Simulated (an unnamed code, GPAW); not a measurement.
# HfS2 (model structure) sheet: optical absorption

A sheet has no bulk dielectric constant, so the results for HfS2 (model structure) are given per area. The cell was made here by substitution or stacking, whether or not such a phase is known. The cell is first relaxed with the unnamed code.

Main program and level: GPAW 26.7.0; DFT, PBE, plane-wave PAW (GPAW data sets), scalar-relativistic, RPA, optical limit.

## (1) Set-up

The cell holds 3 atoms: 1 Hf and 2 S. Its edges and angles: a = 3.549 Å, b = 3.549 Å, c = 29.615 Å, α = 90.0°, β = 90.0°, γ = 60.0°. All Ti replaced by Hf in a single layer of TiS2. Vacuum lies along c. The height across the vacuum is the one that the program set for its solve, not the one typed.

## (2) Relaxation

Spectra hang on bond lengths, so the cell is first brought to its minimum.

This step: DFT, PBE, plane-wave PAW, default files, scalar-relativistic, relaxation (unnamed code).

The input, input.yaml:

```yaml
crystal:
  lattice:
    - [3.5494547569, 1.8e-09, 0.0]
    - [1.77486281, 3.0738397936, 0.0]
    - [0.0, 0.0, 18.80506101]
  atoms:
    - { symbol: Hf, position: [0.0, 0.0, 0.50008804] }
    - { symbol: S, position: [0.33278501, 0.33278501, 0.57730387] }
    - { symbol: S, position: [0.66604039, 0.66604039, 0.42269613] }
  periodic: [true, true, false]
kpoints:
  mp_grid: { grid: [7, 7, 1] }
scf:
  occupations: { method: fermi_dirac, width: 0.05 }
hamiltonian:
  xc: pbe
output:
  forces: true
  stress: true
relax:
  f_tol: 0.02
  max_steps: 50
  cell: {}
```

Run with:

```bash
dft run input.yaml --threads 1 --pin off --max-ram 4096MiB --backend cpu --events-out ev --progress --plain --runs-dir out
```

Numbers of over 12 decimals in the logs are rounded to 6 here.

The program printed:

```text
Warning: crystal.periodic: the lattice vector that does not repeat stood 0.000° off the slab's normal, 18.805 Å along it as the deck builds it. The run solves the slab on a vector along the normal, 29.615 Å long, with every atom where it was (on the deck's vector they left 15.90 Å outside them, and the widest stretch free of ions among them is 1.46 Å). A fractional position that the run reports is one of the run's ce [...]
crystal.periodic: the lattice vector that does not repeat stood 0.000° off the slab's normal, 18.805 Å along it as the deck builds it. The run solves the slab on a vector along the normal, 29.615 Å long, with every atom where it was (on the deck's vector they left 15.90 Å outside them, and the widest stretch free of ions among them is 1.46 Å). A fractional position that the run reports is one of the run's cell, which [...]
Engine: dft, aarch64-unknown-linux-gnu
Pseudopotentials: kind: paw
Pseudopotential: Hf, paw, valence charge 26, recommended cutoff 420 eV (normal), Hf.paw
Pseudopotential: S, paw, valence charge 6, recommended cutoff 420 eV (normal), S.paw
Functional definition: PBE
  parameter kappa = 0.804
  parameter beta = 0.066725
  exchange = pbe_x(kappa = kappa, mu = beta*pi^2/3)
  correlation = pbe_c(beta = beta)
Crystal: 3 atoms, lattice volume = 323.111 Å³
Basis set: ecut = 420 eV, 6273 PW (Γ), exchange–correlation on 48×48×400 points (8 copies of the dense FFT grid, shifted against one another)
Bands: 23, of which v1, the nominal top of the filled ones, is band 19 counted from 1 (18 counted from 0)
Symmetry: 2 space group operations
Space group: Cm (ITA 8), of the structure as read, at distance tolerance 6.9e-5 Å
k-points: 16 of 49 (time reversal used)
Non-local potential: Hf, projectors of the file, l = 0: 3, l = 1: 2, l = 2: 2, l = 3: 3
Non-local potential: S, projectors of the file, l = 0: 2, l = 1: 2, l = 2: 2
PAW form: soft (Blöchl's): semilocal exchange-correlation on the pseudo side does not see the compensation charge
PAW one-centre angular grid: Hf, 590 points (default); XC on 64 Gauss nodes
PAW one-centre angular grid: S, 110 points (default); XC on 64 Gauss nodes
Initial density: superposition of atomic densities (neutral atoms: chi_scale 0, normalization atom), corrected by the library's trained network
Initial wavefunctions: pseudopotential atomic-orbital guess
Functional: x = pbe(κ = 0.804, μ = 0.219515), c = pbe(β = 0.066725)
SCF iter   1: F=—  HF=-17530.123924 eV  |F-HF|=—  |Δ(HF+E_count)|=         —  Δρ=6.92e-4  dr2=3.11e-3  ethr=1.77e-3  ⟨swp⟩=13.6  Hψ=2831  notcnv=0
preconditioner: auto → Resta (q_TF=auto, 1.910 Å⁻¹)  ε∞=1.9  [insulator: Δε(μ)=1.081 eV  Ē_g=11.773 eV  σ=0.050 eV  W_gap=1.00  n_scr=18 (ndim 8)  ℏωp=11.3 eV  f_vac=0.782  D(μ)=0.00/eV (n_scr^D=0)  ε∞_Penn≈1.9  vacuum switching on, ρ_ref=1.0e-2 e/Å³]
SCF iter   2: F=—  HF=-17530.123990 eV  |F-HF|=—  |Δ(HF+E_count)|=   6.63e-5  Δρ=4.45e-4  dr2=7.60e-4  ethr=8.19e-6  ⟨swp⟩=4.0  Hψ=1277  notcnv=0
SCF iter   3: F=—  HF=-17530.124170 eV  |F-HF|=—  |Δ(HF+E_count)|=   1.80e-4  Δρ=2.05e-4  dr2=1.30e-4  ethr=2.00e-6  ⟨swp⟩=2.8  Hψ=616  notcnv=0
SCF iter   4: F=—  HF=-17530.124398 eV  |F-HF|=—  |Δ(HF+E_count)|=   2.27e-4  Δρ=9.76e-5  dr2=4.33e-5  ethr=3.41e-7  ⟨swp⟩=3.2  Hψ=756  notcnv=0
SCF iter   5: F=—  HF=-17530.124426 eV  |F-HF|=—  |Δ(HF+E_count)|=   2.84e-5  Δρ=3.48e-5  dr2=1.85e-5  ethr=1.14e-7  ⟨swp⟩=3.9  Hψ=834  notcnv=0
SCF iter   6: F=—  HF=-17530.124434 eV  |F-HF|=—  |Δ(HF+E_count)|=   8.51e-6  Δρ=1.47e-5  dr2=9.42e-7  ethr=4.86e-8  ⟨swp⟩=2.5  Hψ=483  notcnv=0
SCF iter   7: F=-17530.124435 eV  HF=-17530.124435 eV  |F-HF|=7.80e-8  |Δ(HF+E_count)|=   6.88e-7  Δρ=6.08e-6  dr2=8.99e-8  ethr=2.63e-10  ⟨swp⟩=5.6  Hψ=2405  notcnv=0
SCF 1 converged in 7 iterations: F = -17530.124435 eV  dr2 = 8.99e-8
  greatest PAW one-centre occupation: 0.999 electrons in one spin orbital (limit 2), on the Hf atom at site 0 (counted from 0), in its partial waves of l = 0
relax step   1: F+E_penalty+E_count = -17530.12443526 eV  Δ(F+E_penalty+E_count) = +0.000e0 eV  max|allowed force component| = 5.073e-1 eV/Å  Δτ_max = 0.0000 Å  P = +4.195 N/m  Ω = 323.111 Å³  fix = [c, alpha, beta]  reactions: c +0.000 N/m; alpha -0.000, beta -0.000 N/m/rad  (7 SCF iters, dr2 threshold 1.00e-7 eV, accepted)
Crystal: 3 atoms, lattice volume = 341.360 Å³
Basis set: ecut = 420 eV, 6543 PW (Γ), exchange–correlation on 48×48×400 points (8 copies of the dense FFT grid, shifted against one another)
Initial density: handed on by an earlier stage of this run
Initial wavefunctions: those handed on with the density
iter 1 solved again at ethr=1.73e-4 eV; its pass at ethr=3.10e-3 eV (dr2=6.57e-2 eV) is discarded
SCF iter   1: F=—  HF=-17530.211778 eV  |F-HF|=—  |Δ(HF+E_count)|=         —  Δρ=2.05e-3  dr2=6.78e-2  ethr=1.73e-4  ⟨swp⟩=2.4  Hψ=2862  notcnv=0
preconditioner: auto → none  [insulator: Δε(μ)=1.323 eV  Ē_g=11.657 eV  σ=0.050 eV  W_gap=1.00  n_scr=16 (ndim 8)  ℏωp=11.0 eV  f_vac=0.782  D(μ)=0.00/eV (n_scr^D=0)  ε∞_Penn≈1.9]
SCF iter   2: F=—  HF=-17530.214820 eV  |F-HF|=—  |Δ(HF+E_count)|=   3.04e-3  Δρ=2.44e-3  dr2=8.67e-2  ethr=1.73e-4  ⟨swp⟩=4.5  Hψ=845  notcnv=0
SCF iter   3: F=—  HF=-17530.196919 eV  |F-HF|=—  |Δ(HF+E_count)|=   1.79e-2  Δρ=4.06e-4  dr2=8.73e-4  ethr=1.73e-4  ⟨swp⟩=3.1  Hψ=654  notcnv=0
SCF iter   4: F=—  HF=-17530.197541 eV  |F-HF|=—  |Δ(HF+E_count)|=   6.22e-4  Δρ=3.99e-4  dr2=5.02e-3  ethr=2.30e-6  ⟨swp⟩=3.8  Hψ=959  notcnv=0
SCF iter   5: F=—  HF=-17530.196990 eV  |F-HF|=—  |Δ(HF+E_count)|=   5.51e-4  Δρ=1.38e-4  dr2=1.54e-4  ethr=2.30e-6  ⟨swp⟩=3.4  Hψ=652  notcnv=0
SCF iter   6: F=—  HF=-17530.196959 eV  |F-HF|=—  |Δ(HF+E_count)|=   3.07e-5  Δρ=3.56e-5  dr2=3.92e-6  ethr=4.06e-7  ⟨swp⟩=3.6  Hψ=770  notcnv=0
SCF iter   7: F=—  HF=-17530.196959 eV  |F-HF|=—  |Δ(HF+E_count)|=   4.00e-7  Δρ=1.80e-5  dr2=5.42e-7  ethr=1.03e-8  ⟨swp⟩=3.0  Hψ=860  notcnv=0
SCF iter   8: F=-17530.196959 eV  HF=-17530.196959 eV  |F-HF|=4.56e-8  |Δ(HF+E_count)|=   1.14e-7  Δρ=6.05e-6  dr2=7.24e-8  ethr=7.89e-10  ⟨swp⟩=6.8  Hψ=1944  notcnv=0
SCF 2 converged in 8 iterations: F = -17530.196959 eV  dr2 = 7.24e-8
relax step   2: F+E_penalty+E_count = -17530.19695931 eV  Δ(F+E_penalty+E_count) = -7.252e-2 eV  max|allowed force component| = 2.185e-1 eV/Å  Δτ_max = 0.0132 Å  P = -0.352 N/m  Ω = 341.360 Å³  energy of the carried Pulay correction = -5.472e-4 eV  fix = [c, alpha, beta]  reactions: c -0.000 N/m; alpha +0.000, beta +0.000 N/m/rad  (8 SCF iters, dr2 threshold 3.00e-7 eV, accepted)
Crystal: 3 atoms, lattice volume = 345.082 Å³
Basis set: ecut = 420 eV, 6687 PW (Γ), exchange–correlation on 48×48×400 points (8 copies of the dense FFT grid, shifted against one another)
iter 1 solved again at ethr=1.47e-5 eV; its pass at ethr=3.10e-3 eV (dr2=5.59e-3 eV) is discarded
SCF iter   1: F=—  HF=-17530.199902 eV  |F-HF|=—  |Δ(HF+E_count)|=         —  Δρ=8.38e-4  dr2=6.02e-3  ethr=1.47e-5  ⟨swp⟩=3.1  Hψ=2823  notcnv=0
preconditioner: auto → none  [insulator: Δε(μ)=1.395 eV  Ē_g=11.672 eV  σ=0.050 eV  W_gap=1.00  n_scr=16 (ndim 8)  ℏωp=10.9 eV  f_vac=0.784  D(μ)=0.00/eV (n_scr^D=0)  ε∞_Penn≈1.9]
SCF iter   2: F=—  HF=-17530.199703 eV  |F-HF|=—  |Δ(HF+E_count)|=   1.99e-4  Δρ=6.53e-4  dr2=5.52e-3  ethr=1.47e-5  ⟨swp⟩=3.1  Hψ=764  notcnv=0
SCF iter   3: F=—  HF=-17530.198529 eV  |F-HF|=—  |Δ(HF+E_count)|=   1.17e-3  Δρ=2.54e-4  dr2=2.33e-4  ethr=1.45e-5  ⟨swp⟩=2.4  Hψ=519  notcnv=0
SCF iter   4: F=—  HF=-17530.198625 eV  |F-HF|=—  |Δ(HF+E_count)|=   9.55e-5  Δρ=1.37e-4  dr2=5.36e-4  ethr=6.14e-7  ⟨swp⟩=3.4  Hψ=797  notcnv=0
SCF iter   5: F=—  HF=-17530.198561 eV  |F-HF|=—  |Δ(HF+E_count)|=   6.39e-5  Δρ=4.96e-5  dr2=9.36e-6  ethr=6.14e-7  ⟨swp⟩=2.6  Hψ=494  notcnv=0
SCF iter   6: F=—  HF=-17530.198562 eV  |F-HF|=—  |Δ(HF+E_count)|=   1.38e-6  Δρ=2.44e-5  dr2=2.17e-6  ethr=2.46e-8  ⟨swp⟩=3.1  Hψ=879  notcnv=0
SCF iter   7: F=—  HF=-17530.198560 eV  |F-HF|=—  |Δ(HF+E_count)|=   2.32e-6  Δρ=7.72e-6  dr2=2.51e-7  ethr=7.89e-10  ⟨swp⟩=5.4  Hψ=2345  notcnv=0
SCF iter   8: F=-17530.198560 eV  HF=-17530.198560 eV  |F-HF|=2.36e-9  |Δ(HF+E_count)|=   2.13e-7  Δρ=1.20e-6  dr2=4.02e-9  ethr=6.60e-10  ⟨swp⟩=5.4  Hψ=1592  notcnv=0
SCF 3 converged in 8 iterations: F = -17530.198560 eV  dr2 = 4.02e-9
relax step   3: F+E_penalty+E_count = -17530.19855973 eV  Δ(F+E_penalty+E_count) = -1.600e-3 eV  max|allowed force component| = 1.222e-1 eV/Å  Δτ_max = 0.0382 Å  P = -0.097 N/m  Ω = 345.082 Å³  energy of the carried Pulay correction = -6.551e-4 eV  fix = [c, alpha, beta]  reactions: c -0.000 N/m; alpha +0.000, beta +0.000 N/m/rad  (8 SCF iters, dr2 threshold 3.00e-7 eV, accepted)
[...]
relax step   4: F+E_penalty+E_count = -17530.20104663 eV  Δ(F+E_penalty+E_count) = -2.487e-3 eV  max|allowed force component| = 7.838e-3 eV/Å  Δτ_max = 0.0164 Å  P = +0.002 N/m  Ω = 342.402 Å³  energy of the carried Pulay correction = -5.775e-4 eV  fix = [c, alpha, beta]  reactions: c +0.000 N/m; alpha -0.000, beta -0.000 N/m/rad  (7 SCF iters, dr2 threshold 3.00e-7 eV, accepted)
Basis set: ecut = 420 eV, 6591 PW (Γ), exchange–correlation on 50×50×400 points (8 copies of the dense FFT grid, shifted against one another)
Initial wavefunctions: pseudopotential atomic-orbital guess (no wavefunctions were taken with the density)
iter 1 solved again at ethr=7.85e-8 eV; its pass at ethr=3.10e-3 eV (dr2=2.98e-5 eV) is discarded
SCF iter   1: F=—  HF=-17530.201676 eV  |F-HF|=—  |Δ(HF+E_count)|=         —  Δρ=2.68e-5  dr2=3.26e-7  ethr=7.85e-8  ⟨swp⟩=6.4  Hψ=4682  notcnv=0
preconditioner: auto → none  [insulator: Δε(μ)=1.346 eV  Ē_g=11.672 eV  σ=0.050 eV  W_gap=1.00  n_scr=16 (ndim 8)  ℏωp=11.0 eV  f_vac=0.782  D(μ)=0.00/eV (n_scr^D=0)  ε∞_Penn≈1.9]
SCF iter   2: F=—  HF=-17530.201653 eV  |F-HF|=—  |Δ(HF+E_count)|=   2.35e-5  Δρ=1.62e-5  dr2=4.43e-7  ethr=8.59e-10  ⟨swp⟩=3.7  Hψ=1026  notcnv=0
SCF iter   3: F=—  HF=-17530.201654 eV  |F-HF|=—  |Δ(HF+E_count)|=   1.28e-6  Δρ=8.86e-6  dr2=1.71e-7  ethr=8.59e-10  ⟨swp⟩=2.4  Hψ=714  notcnv=0
SCF iter   4: F=—  HF=-17530.201655 eV  |F-HF|=—  |Δ(HF+E_count)|=   8.10e-7  Δρ=5.00e-6  dr2=1.02e-7  ethr=4.50e-10  ⟨swp⟩=3.0  Hψ=658  notcnv=0
SCF iter   5: F=—  HF=-17530.201655 eV  |F-HF|=—  |Δ(HF+E_count)|=   3.71e-7  Δρ=3.11e-6  dr2=1.01e-7  ethr=2.69e-10  ⟨swp⟩=2.6  Hψ=564  notcnv=0
SCF iter   6: F=—  HF=-17530.201655 eV  |F-HF|=—  |Δ(HF+E_count)|=   1.24e-7  Δρ=1.70e-6  dr2=1.37e-8  ethr=2.67e-10  ⟨swp⟩=2.2  Hψ=416  notcnv=0
SCF iter   7: F=—  HF=-17530.201655 eV  |F-HF|=—  |Δ(HF+E_count)|=   1.04e-7  Δρ=4.81e-7  dr2=2.83e-10  ethr=3.62e-11  ⟨swp⟩=3.2  Hψ=694  notcnv=0
SCF iter   8: F=—  HF=-17530.201656 eV  |F-HF|=—  |Δ(HF+E_count)|=   1.78e-8  Δρ=1.21e-7  dr2=3.74e-11  ethr=1.00e-12  ⟨swp⟩=3.1  Hψ=843  notcnv=0
SCF iter   9: F=-17530.201656 eV  HF=-17530.201656 eV  |F-HF|=1.96e-10  |Δ(HF+E_count)|=   2.58e-9  Δρ=2.91e-8  dr2=1.64e-12  ethr=1.00e-12  ⟨swp⟩=9.7  Hψ=2560  notcnv=0
SCF 5 converged in 9 iterations: F = -17530.201656 eV  dr2 = 1.64e-12
relax step   5: F+E_penalty+E_count = -17530.20165551 eV  Δ(F+E_penalty+E_count) = -6.089e-4 eV  max|allowed force component| = 7.469e-3 eV/Å  Δτ_max = 0.0000 Å  P = +0.004 N/m  Ω = 342.402 Å³  fix = [c, alpha, beta]  reactions: c +0.000 N/m; alpha -0.000, beta -0.000 N/m/rad  stress off target by 4.14e-3 N/m on what of the cell is left free  SCF on the basis re-selected at this cell (its energy is not comparable with the rows above)  (9 SCF iters)
basis re-selected at this cell: Δ(F+E_penalty+E_count) = -6.089e-4 eV, ΔP = +0.002 N/m vs the last step (what re-selecting the basis moved, of the pressure what is left beyond the Pulay correction that the steps carried, after the strain that the cell walked since its last selection, with what the two solves' SCF thresholds leave and, on support functions, any second-order correction that the steps lacked; it is no measure of the basis error at this ecutwfc). The dense FFT grid was sized anew with the basis: this SCF ran on 25×25×200 points, the steps before it on 24×24×200, so part of this shift can come from that change (see relax.cell in the input reference). [rest of the remark cut]
SCF converged after 9 iterations
Free energy (F): -17530.201656 eV
Harris-Foulkes:  -17530.201656 eV  (|F-HF|=1.96e-10)
Internal energy: -17530.201655 eV  (E = F + TS)
E sigma→0 (E₀):  -17530.201655 eV
Entropy (-TS):   -0.000000 eV (-0.000 meV/atom)
Fermi energy:    -5.763268 eV
--- Per-component energies (eV) ---
  E_band       = -791.607806
  E_kinetic    = 633.015922
  E_local      = -77680.354713  (includes V_loc(G=0)·N_el)
  E_nonlocal   = -1187.015532
  E_hartree    = 38233.574905
  E_xc         = -493.553839
  E_vxc        = -440.028379  (∫ρ·V_xc dr)
  E_paw        = -8127.188533  (= ΣΔE_a)
  E_vpaw       = 1415.625155  (= ΣTr[D̂ρ^β])
  E_aug_tail   = 0.000002  (compensation charges beyond the density's cutoff)
  E_ewald      = 31091.320133
  E_smearing   = -0.000000  (= −TS)
  E_closure    = 0.000000  (closes the sum)
  Σ components = -17530.201656   (vs F -17530.201656, Δ=0.00e0)
--- Forces (eV/Å), atoms counted from 1 ---
  atom   1  Hf    -0.00158463    -0.00091484    -0.00021670
  atom   2  S      0.00082449     0.00047599     0.00746857
  atom   3  S      0.00076021     0.00043889    -0.00725190
  max |Σ_I F_I| component: 7.30e-8 eV/Å
--- 2D stress c σ (N/m, compression-positive) ---
        0.004116       0.000047      -0.000000
        0.000047       0.004061       0.000000
       -0.000000       0.000000       0.000000
  P = ½ c Tr σ = 0.0041 N/m
--- Relaxed structure (4 steps of the walk, 4 accepted, 1 SCFs on fresh bases) ---
  F+E_penalty+E_count = -17530.20165551 eV   max|allowed force component| = 7.469e-3 eV/Å   (the final SCF, on the basis selected at the relaxed cell)
  cell:  # Å, volume = 342.4023 Å³
    - [3.653831, -8.086360352916546e-5, 0]
    - [1.826985, 3.164270, 0]
    - [0, 0, 29.614816]
  atoms:
    - { symbol: Hf, position: [-0.000334083, -0.000334083, 0.317513] }
    - { symbol: S, position: [0.332912, 0.332912, 0.366288] }
    - { symbol: S, position: [0.666247, 0.666247, 0.268738] }
```

Wall time 55 s (1 thread of Arm Neoverse V1, shared host); peak memory 0.48 GiB.

With the open boundary the program solves in a cell lengthened to 29.6 Å along the normal; volumes below are of that cell.

The steps of the relaxation:

| step | energy less that of the first step (eV) | largest force component (eV/Å) | volume (Å³) |
| --- | --- | --- | --- |
| 1 | 0.0000 | 0.5073 | 323.11 |
| 2 | -0.0725 | 0.2185 | 341.36 |
| 3 | -0.0741 | 0.1222 | 345.08 |
| 4 | -0.0766 | 0.0078 | 342.40 |
| 5* | -0.0772 | 0.0075 | 342.40 |

Relaxation steps marked * repeat the geometry before them on a plane-wave basis chosen anew for their cell, so energy and pressure can jump there.

The run keeps the 2 symmetry operations that it works with, so distortions that break them were not tested.

```
cell as run  before  after  change
      a (Å)   3.549  3.654  +2.9 %
      b (Å)   3.549  3.654  +2.9 %
```

The relaxed structure:

```cif
data_structure
_symmetry_space_group_name_H-M 'P 1'
_symmetry_Int_Tables_number 1
_cell_length_a 3.6538
_cell_length_b 3.6538
_cell_length_c 29.6148
_cell_angle_alpha 90.000
_cell_angle_beta 90.000
_cell_angle_gamma 60.000
_cell_volume 342.40
loop_
_atom_site_label
_atom_site_type_symbol
_atom_site_fract_x
_atom_site_fract_y
_atom_site_fract_z
_atom_site_occupancy
Hf1 Hf 0.99967 0.99967 0.31751 1
S2 S 0.33291 0.33291 0.36629 1
S3 S 0.66625 0.66625 0.26874 1
```

The relaxation ends with a largest force component of 0.0075 eV/Å.

[end of part 1 of 2]

[Machine, clock and banner lines and Python warnings are left out of the logs.]

[Logs are printed without paths, hosts, clocks, repeated set-up lines and the standing remarks that a program may print on its own settings, such as how far it seeks lower states.]

[Hosts, paths, dates, database ids (printed as entryN), source tags and the programs' standing remarks are cut or masked in the printed files.]
